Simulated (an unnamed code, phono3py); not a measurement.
# KI (Fm-3m): solver, mesh and scattering choices in phono3py, part 2 of 5

Aim: with force constants in hand, see how mesh, solver, isotopes and boundaries change the conductivity of KI.

Experimental results on record:
- thermal conductivity 2.6 W/m/K near room temperature (given in “Combining the AFLOW GIBBS and Elastic Libraries to efficiently and robustly screen thermo-mechanical properties of solids”, 2017, arXiv:1611.05714)
- thermal conductivity 2.6 W/m/K near room temperature (given in “Predicting the lattice thermal conductivity of solids by solving the Boltzmann transport equation: AFLOW - AAPL an automated, accurate and efficient framework”, 2017, arXiv:1611.05481)

phono3py 4.10.0; DFT LDA, scalar-relativistic, plane waves, PAW; phono3py on the unnamed code's force constants.

So far, κ at 300 K (W/m/K): step 2 (relaxation-time solution) 6.17; step 4 (isotopes none) 6.18; step 5 (q-mesh of the transport sums 3×3×3) 10.5; step 6 (q-mesh of the transport sums 5×5×5) 12.5.

**7. Another q-mesh, third order supercell 3×3×3, supercell 6×6×6 (run 3)**

The q-mesh of the transport sums changes, with the same scattering terms.

phono3py.yaml

```yaml
phono3py:
  version: "4.10.0"
  frequency_unit_conversion_factor: 15.633302
  symmetry_tolerance: 1.00000e-05

physical_unit:
  atomic_mass: "AMU"
  length: "angstrom"

space_group:
  type: "Fm-3m"
  number: 225
  Hall_symbol: "-F 4 2 3"

primitive_matrix:
- [  1.000000000000000,  0.000000000000000,  0.000000000000000 ]
- [  0.000000000000000,  1.000000000000000,  0.000000000000000 ]
- [  0.000000000000000,  0.000000000000000,  1.000000000000000 ]

supercell_matrix:
- [   3,   0,   0 ]
- [   0,   3,   0 ]
- [   0,   0,   3 ]

# [primitive_cell block left out]
unit_cell:
  lattice:
  - [     0.000000000000000,     3.408740235900000,     3.408740235900000 ] # a
  - [     3.408740235900000,     0.000000000000000,     3.408740235900000 ] # b
  - [     3.408740235900000,     3.408740235900000,     0.000000000000000 ] # c
  points:
  - symbol: K # 1
    coordinates: [  0.000000000000000,  0.000000000000000,  0.000000000000000 ]
    mass: 39.098300
    reduced_to: 1
  - symbol: I # 2
    coordinates: [  0.500000000000000,  0.500000000000000,  0.500000000000000 ]
    mass: 126.904470
    reduced_to: 2

# [supercell block left out]
phonon_supercell_matrix:
- [   6,   0,   0 ]
- [   0,   6,   0 ]
- [   0,   0,   6 ]

# [phonon_primitive_cell block left out]
# [phonon_supercell block left out]
nac:
  born_effective_charge:
  - # 1 (K)
    - [  1.105344423381858,  0.000000000000000,  0.000000000000000 ]
    - [  0.000000000000000,  1.105344423381858,  0.000000000000000 ]
    - [  0.000000000000000,  0.000000000000000,  1.105344423381858 ]
  - # 2 (I)
    - [ -1.105344423381858,  0.000000000000000,  0.000000000000000 ]
    - [  0.000000000000000, -1.105344423381858,  0.000000000000000 ]
    - [  0.000000000000000,  0.000000000000000, -1.105344423381858 ]
  dielectric_constant:
    - [  3.119588513636768,  0.000000000000000,  0.000000000000000 ]
    - [  0.000000000000000,  3.119588513636768,  0.000000000000000 ]
    - [  0.000000000000000,  0.000000000000000,  3.119588513636768 ]
  unit_conversion_factor: 14.399645
```

Run with:

```
phono3py phono3py.yaml --mesh 9 9 9 --br --isotope --ts 100 300
```

The program printed:

```text
[banner, memory and clock lines left out]
Rust backend (phonors) using rayon (16 threads).
Running in phono3py.load mode.
Spglib version 2.8.0
----------------------------- General settings -----------------------------
Run mode: conductivity-RTA
HDF5 data compression filter: gzip
Crystal structure was read from "phono3py.yaml".
Supercell (dim): [3 3 3]
Phonon supercell (dim-fc2): [6 6 6]
Primitive matrix:
  [1. 0. 0.]
  [0. 1. 0.]
  [0. 0. 1.]
Spacegroup: Fm-3m (225)
Use -v option to watch primitive cell, unit cell, and supercell structures.
[...]
Number of triplets: 205
Frequency     group velocity (x, y, z)     |gv|
[...]
3.627   (  -0.000    1.785    0.460)    1.843
   3.661   (   0.000   -1.408   -0.420)    1.469
=================== End of collection of collisions ===================
----------- Thermal conductivity (W/m-k) with tetrahedron method -----------
#  T(K)        xx         yy         zz         yz         xz         xy
  100.0      21.627     21.627     21.627      0.000      0.000     -0.000
  300.0       6.874      6.874      6.874      0.000      0.000     -0.000

Thermal conductivity related properties were written into
"kappa-m999.hdf5".
Summary of calculation was written in "phono3py.yaml".
```

The job ended after 3 s (16 threads of Arm Neoverse V2, shared host; peak memory 0.24 GiB).

κ at 300 K goes from 6.17 in the base run to 6.87 W/(m K).

**8. Another q-mesh, third order supercell 3×3×3, supercell 6×6×6 (run 4)**

The q-mesh of the transport sums changes, with the same scattering terms.

phono3py.yaml is that of step 7.

Run with:

```
phono3py phono3py.yaml --mesh 11 11 11 --br --isotope --ts 100 300
```

The program printed:

```text
[banner, memory and clock lines left out]
Rust backend (phonors) using rayon (16 threads).
Running in phono3py.load mode.
Spglib version 2.8.0
----------------------------- General settings -----------------------------
Run mode: conductivity-RTA
HDF5 data compression filter: gzip
Crystal structure was read from "phono3py.yaml".
Supercell (dim): [3 3 3]
Phonon supercell (dim-fc2): [6 6 6]
Primitive matrix:
  [1. 0. 0.]
  [0. 1. 0.]
  [0. 0. 1.]
Spacegroup: Fm-3m (225)
Use -v option to watch primitive cell, unit cell, and supercell structures.
[...]
Number of triplets: 366
Frequency     group velocity (x, y, z)     |gv|
[...]
3.637   (  -0.621    1.609    0.000)    1.725
   3.654   (   0.406   -1.687   -0.000)    1.735
=================== End of collection of collisions ===================
----------- Thermal conductivity (W/m-k) with tetrahedron method -----------
#  T(K)        xx         yy         zz         yz         xz         xy
  100.0      20.129     20.129     20.129      0.000      0.000     -0.000
  300.0       6.348      6.348      6.348      0.000      0.000     -0.000

Thermal conductivity related properties were written into
"kappa-m111111.hdf5".
Summary of calculation was written in "phono3py.yaml".
```

The job ended after 3.5 s (16 threads; peak memory 0.24 GiB; 11 s of CPU time).

κ at 300 K goes from 6.17 in the base run to 6.35 W/(m K).

**9. Another q-mesh, third order supercell 3×3×3, supercell 6×6×6 (run 5)**

The q-mesh of the transport sums changes, with the same scattering terms.

phono3py.yaml is that of step 8.

Run with:

```
phono3py phono3py.yaml --mesh 19 19 19 --br --isotope --ts 100 300
```

The program printed:

```text
[banner, memory and clock lines left out]
Rust backend (phonors) using rayon (16 threads).
Running in phono3py.load mode.
Spglib version 2.8.0
----------------------------- General settings -----------------------------
Run mode: conductivity-RTA
HDF5 data compression filter: gzip
Crystal structure was read from "phono3py.yaml".
Supercell (dim): [3 3 3]
Phonon supercell (dim-fc2): [6 6 6]
Primitive matrix:
  [1. 0. 0.]
  [0. 1. 0.]
  [0. 0. 1.]
Spacegroup: Fm-3m (225)
Use -v option to watch primitive cell, unit cell, and supercell structures.
[...]
Number of triplets: 1810
Frequency     group velocity (x, y, z)     |gv|
[...]
3.639   (  -0.283    1.724    0.000)    1.747
   3.651   (   0.239   -1.728   -0.000)    1.744
=================== End of collection of collisions ===================
----------- Thermal conductivity (W/m-k) with tetrahedron method -----------
#  T(K)        xx         yy         zz         yz         xz         xy
  100.0      19.529     19.529     19.529      0.000     -0.000     -0.000
  300.0       6.115      6.115      6.115      0.000     -0.000     -0.000

Thermal conductivity related properties were written into
"kappa-m191919.hdf5".
Summary of calculation was written in "phono3py.yaml".
```

Wall time 16 s (16 threads); peak memory 0.24 GiB.

W/m/K. Kappa, by row:

```
T (K)     xx     yy     zz  yz  xz  xy
  100  19.53  19.53  19.53   0   0   0
  300  6.115  6.115  6.115   0   0   0
```

κ at 300 K goes from 6.17 in the base run to 6.12 W/(m K).

**10. Another q-mesh, third order supercell 3×3×3, supercell 6×6×6 (run 6)**

The q-mesh of the transport sums changes, with the same scattering terms.

phono3py.yaml is that of step 9.

Run with:

```
phono3py phono3py.yaml --mesh 23 23 23 --br --isotope --ts 100 300
```

The program printed:

```text
[banner, memory and clock lines left out]
Rust backend (phonors) using rayon (16 threads).
Running in phono3py.load mode.
Spglib version 2.8.0
----------------------------- General settings -----------------------------
Run mode: conductivity-RTA
HDF5 data compression filter: gzip
Crystal structure was read from "phono3py.yaml".
Supercell (dim): [3 3 3]
Phonon supercell (dim-fc2): [6 6 6]
Primitive matrix:
  [1. 0. 0.]
  [0. 1. 0.]
  [0. 0. 1.]
Spacegroup: Fm-3m (225)
Use -v option to watch primitive cell, unit cell, and supercell structures.
[...]
Number of triplets: 3180
Frequency     group velocity (x, y, z)     |gv|
[...]
3.640   (  -0.218    1.743    0.000)    1.757
   3.650   (   0.197   -1.736   -0.000)    1.747
=================== End of collection of collisions ===================
----------- Thermal conductivity (W/m-k) with tetrahedron method -----------
#  T(K)        xx         yy         zz         yz         xz         xy
  100.0      19.560     19.560     19.560      0.000      0.000     -0.000
  300.0       6.118      6.118      6.118      0.000      0.000     -0.000

Thermal conductivity related properties were written into
"kappa-m232323.hdf5".
Summary of calculation was written in "phono3py.yaml".
```

The job ended after 43 s (16 threads; peak memory 0.24 GiB; 8.8 min of CPU time).

κ at 300 K goes from 6.17 in the base run to 6.12 W/(m K).

**11. Another q-mesh, third order supercell 3×3×3, supercell 6×6×6 (run 7)**

The q-mesh of the transport sums changes, with the same scattering terms.

phono3py.yaml is that of step 10.

Run with:

```
phono3py phono3py.yaml --mesh 29 29 29 --br --isotope --ts 100 300
```

The program printed:

```text
[banner, memory and clock lines left out]
Rust backend (phonors) using rayon (16 threads).
Running in phono3py.load mode.
Spglib version 2.8.0
----------------------------- General settings -----------------------------
Run mode: conductivity-RTA
HDF5 data compression filter: gzip
Crystal structure was read from "phono3py.yaml".
Supercell (dim): [3 3 3]
Phonon supercell (dim-fc2): [6 6 6]
Primitive matrix:
  [1. 0. 0.]
  [0. 1. 0.]
  [0. 0. 1.]
Spacegroup: Fm-3m (225)
Use -v option to watch primitive cell, unit cell, and supercell structures.
[...]
Number of triplets: 6315
Frequency     group velocity (x, y, z)     |gv|
[...]
3.640   (  -0.000    1.787    0.154)    1.793
   3.650   (   0.000   -1.715   -0.102)    1.718
=================== End of collection of collisions ===================
----------- Thermal conductivity (W/m-k) with tetrahedron method -----------
#  T(K)        xx         yy         zz         yz         xz         xy
  100.0      19.625     19.625     19.625      0.000      0.000     -0.000
  300.0       6.128      6.128      6.128      0.000      0.000     -0.000

Thermal conductivity related properties were written into
"kappa-m292929.hdf5".
Summary of calculation was written in "phono3py.yaml".
```

Run time: 2.5 min. Hardware: 16 threads; peak memory 0.24 GiB.

W/m/K. Kappa, by row:

```csv
T (K),xx,yy,zz,yz,xz,xy
100,19.62,19.62,19.62,0,0,0
300,6.128,6.128,6.128,0,0,0
```

κ at 300 K goes from 6.17 in the base run to 6.13 W/(m K).

**12. Mesh convergence**

This step: DFT LDA, scalar-relativistic, plane waves, PAW (phono3py 4.10.0).

Series, by row:

```csv
mesh points along each axis,kappa at 100 K (W/m/K),kappa at 300 K (W/m/K),seconds
3,30.02,10.54,2.79
5,37.89,12.46,2.78
9,21.63,6.874,3.03
11,20.13,6.348,3.48
15,19.66,6.167,6.48
19,19.53,6.115,16.2
23,19.56,6.118,42.59
29,19.62,6.128,147.7
```

**13. Boundary scattering, third order supercell 3×3×3, supercell 6×6×6**

A boundary term v/L is added to each rate, a simple model of grains or a thin sample.

This step: DFT LDA, scalar-relativistic, plane waves, PAW; phono3py on the unnamed code's force constants (phono3py 4.10.0).

phono3py.yaml is that of step 11.

Run with:

```
phono3py phono3py.yaml --mesh 15 15 15 --br --isotope --boundary-mfp 0.01 --ts 100 150 200 300 400 500
```

The program printed:

```text
[banner, memory and clock lines left out]
Rust backend (phonors) using rayon (16 threads).
Running in phono3py.load mode.
Spglib version 2.8.0
----------------------------- General settings -----------------------------
Run mode: conductivity-RTA
HDF5 data compression filter: gzip
Crystal structure was read from "phono3py.yaml".
Supercell (dim): [3 3 3]
Phonon supercell (dim-fc2): [6 6 6]
Primitive matrix:
  [1. 0. 0.]
  [0. 1. 0.]
  [0. 0. 1.]
Spacegroup: Fm-3m (225)
Use -v option to watch primitive cell, unit cell, and supercell structures.
NAC parameters were read from "phono3py.yaml".
fc3 was read from "fc3.hdf5".
fc2 was read from "fc2.hdf5".
----------------------------- Force constants ------------------------------
Max drift of fc3: 0.00000000 (zzz) 0.00000000 (zzz) 0.00000000 (zzz)
Max drift of fc2: 0.00000000 (yy) 0.00000000 (yy)
--------------------------- Calculation settings ---------------------------
Non-analytical term correction (NAC): True
NAC unit conversion factor:  14.39964
BZ integration: Tetrahedron-method
Temperature:  100.0  150.0  200.0  300.0  400.0 ... 500.0
Cutoff frequency: 0.01
Mesh sampling: [ 15 15 15 ]
Generating grid system ... [ 15 15 15 ]
fc3-r2q-transformation over three atoms: True
--------------------------- Phonon calculations ----------------------------
  PRB 50, 13035(R) (1994), PRB 55, 10355 (1997)
  G-cutoff distance: 0.97, Number of G-points: 307, Lambda: 0.18
Running harmonic phonon calculations...
-------------------- Lattice thermal conductivity (RTA) --------------------
Running heat capacity calculations...
Running velocity calculations...
Running isotope scattering calculations with tetrahedron method...
======================= Grid point 0 (1/120) =======================
q-point: ( 0.00  0.00  0.00)
Boundary mean free path (micrometer): 0.01000
Mass variance parameters: 1.64e-04 0.00e+00
Number of triplets: 120
Frequency     group velocity (x, y, z)     |gv|
  -0.000   (   0.000    0.000    0.000)    0.000
  -0.000   (   0.000    0.000    0.000)    0.000
  -0.000   (   0.000    0.000    0.000)    0.000
   3.444   (   0.000    0.000    0.000)    0.000
   3.444   (   0.000    0.000    0.000)    0.000
   3.444   (   0.000    0.000    0.000)    0.000
======================= Grid point 1 (2/120) =======================
q-point: ( 0.07  0.00  0.00)
Boundary mean free path (micrometer): 0.01000
Mass variance parameters: 1.64e-04 0.00e+00
Number of triplets: 344
Frequency     group velocity (x, y, z)     |gv|
   0.330   ( -11.166   11.166   11.166)   19.340
   0.330   ( -11.166   11.166   11.166)   19.340
   0.412   ( -13.901   13.901   13.901)   24.077
   3.432   (   0.776   -0.776   -0.776)    1.345
   3.432   (   0.776   -0.776   -0.776)    1.345
   4.371   (   0.522   -0.522   -0.522)    0.903
[117 grid points left out]
======================= Grid point 802 (120/120) =======================
q-point: (-0.27  0.47  0.20)
Boundary mean free path (micrometer): 0.01000
Mass variance parameters: 1.64e-04 0.00e+00
Number of triplets: 904
Frequency     group velocity (x, y, z)     |gv|
   1.210   (  -7.270    5.971   -0.000)    9.408
   1.226   (   0.750   -5.386   -0.000)    5.438
   1.866   (  -0.525    3.995    0.000)    4.029
   3.343   (   1.449   -1.336    0.000)    1.971
   3.638   (  -0.394    1.688    0.000)    1.734
   3.652   (   0.301   -1.714   -0.000)    1.740
=================== End of collection of collisions ===================
----------- Thermal conductivity (W/m-k) with tetrahedron method -----------
#  T(K)        xx         yy         zz         yz         xz         xy
  100.0       1.918      1.918      1.918      0.000      0.000     -0.000
  150.0       1.783      1.783      1.783      0.000      0.000     -0.000
  200.0       1.657      1.657      1.657      0.000      0.000     -0.000
  300.0       1.460      1.460      1.460      0.000      0.000     -0.000
  400.0       1.314      1.314      1.314      0.000      0.000     -0.000
  500.0       1.200      1.200      1.200      0.000      0.000     -0.000

Thermal conductivity related properties were written into
"kappa-m151515.hdf5".
Summary of calculation was written in "phono3py.yaml".
```

Wall time 6.6 s (16 threads); peak memory 0.24 GiB; 47 s of CPU time.

This step gave:

```yaml
kappa_at_300_k: 1.46 W/m/K
kappa_xx_yy_zz_at_300_k: 1.46, 1.46, 1.46 W/m/K
```

W/m/K. Kappa, by row:

| T (K) | xx | yy | zz | yz | xz | xy |
| --- | --- | --- | --- | --- | --- | --- |
| 100 | 1.918 | 1.918 | 1.918 | 0 | 0 | 0 |
| 150 | 1.783 | 1.783 | 1.783 | 0 | 0 | 0 |
| 200 | 1.657 | 1.657 | 1.657 | 0 | 0 | 0 |
| 300 | 1.46 | 1.46 | 1.46 | 0 | 0 | 0 |
| 400 | 1.314 | 1.314 | 1.314 | 0 | 0 | 0 |
| 500 | 1.2 | 1.2 | 1.2 | 0 | 0 | 0 |

κ at 300 K goes from 6.17 in the base run to 1.46 W/(m K).

**14. Boundary scattering, third order supercell 3×3×3, supercell 6×6×6 (run 2)**

A boundary term v/L is added to each rate, a simple model of grains or a thin sample.

phono3py.yaml is that of step 13.

Run with:

```
phono3py phono3py.yaml --mesh 15 15 15 --br --isotope --boundary-mfp 10 --ts 100 150 200 300 400 500
```

The program printed:

```text
[banner, memory and clock lines left out]
Rust backend (phonors) using rayon (16 threads).
Running in phono3py.load mode.
Spglib version 2.8.0
----------------------------- General settings -----------------------------
Run mode: conductivity-RTA
HDF5 data compression filter: gzip
Crystal structure was read from "phono3py.yaml".
Supercell (dim): [3 3 3]
Phonon supercell (dim-fc2): [6 6 6]
Primitive matrix:
  [1. 0. 0.]
  [0. 1. 0.]
  [0. 0. 1.]
Spacegroup: Fm-3m (225)
Use -v option to watch primitive cell, unit cell, and supercell structures.
[...]
#  T(K)        xx         yy         zz         yz         xz         xy
  100.0      19.306     19.306     19.306      0.000     -0.000     -0.000
  150.0      12.474     12.474     12.474      0.000     -0.000     -0.000
  200.0       9.259      9.259      9.259      0.000     -0.000     -0.000
  300.0       6.132      6.132      6.132      0.000     -0.000     -0.000
  400.0       4.591      4.591      4.591      0.000     -0.000     -0.000
  500.0       3.671      3.671      3.671      0.000     -0.000     -0.000

Thermal conductivity related properties were written into
"kappa-m151515.hdf5".
Summary of calculation was written in "phono3py.yaml".
```

The job ended after 6.6 s (16 threads; peak memory 0.24 GiB).

Numbers from this step:

- κ at 300 K: 6.132 W/m/K
- κ xx, yy, zz at 300 K: 6.132, 6.132, 6.132 W/m/K

κ at 300 K goes from 6.17 in the base run to 6.13 W/(m K).

(Part 2 of 5 ends here.)

[Logs are printed without paths, hosts, clocks, repeated set-up lines and the standing remarks that a program may print on its own settings, such as how far it seeks lower states.]

[Hosts, paths, dates, database ids (printed as entryN), source tags and the programs' standing remarks are cut or masked in the printed files.]

[A step with changed settings may run another functional than the one named; its input shows which.]

[Pressures of single members of a volume series are the stress at the run's cutoff; with an incomplete basis they can lie off −dE/dV of the same runs, and they are not shown converged.]
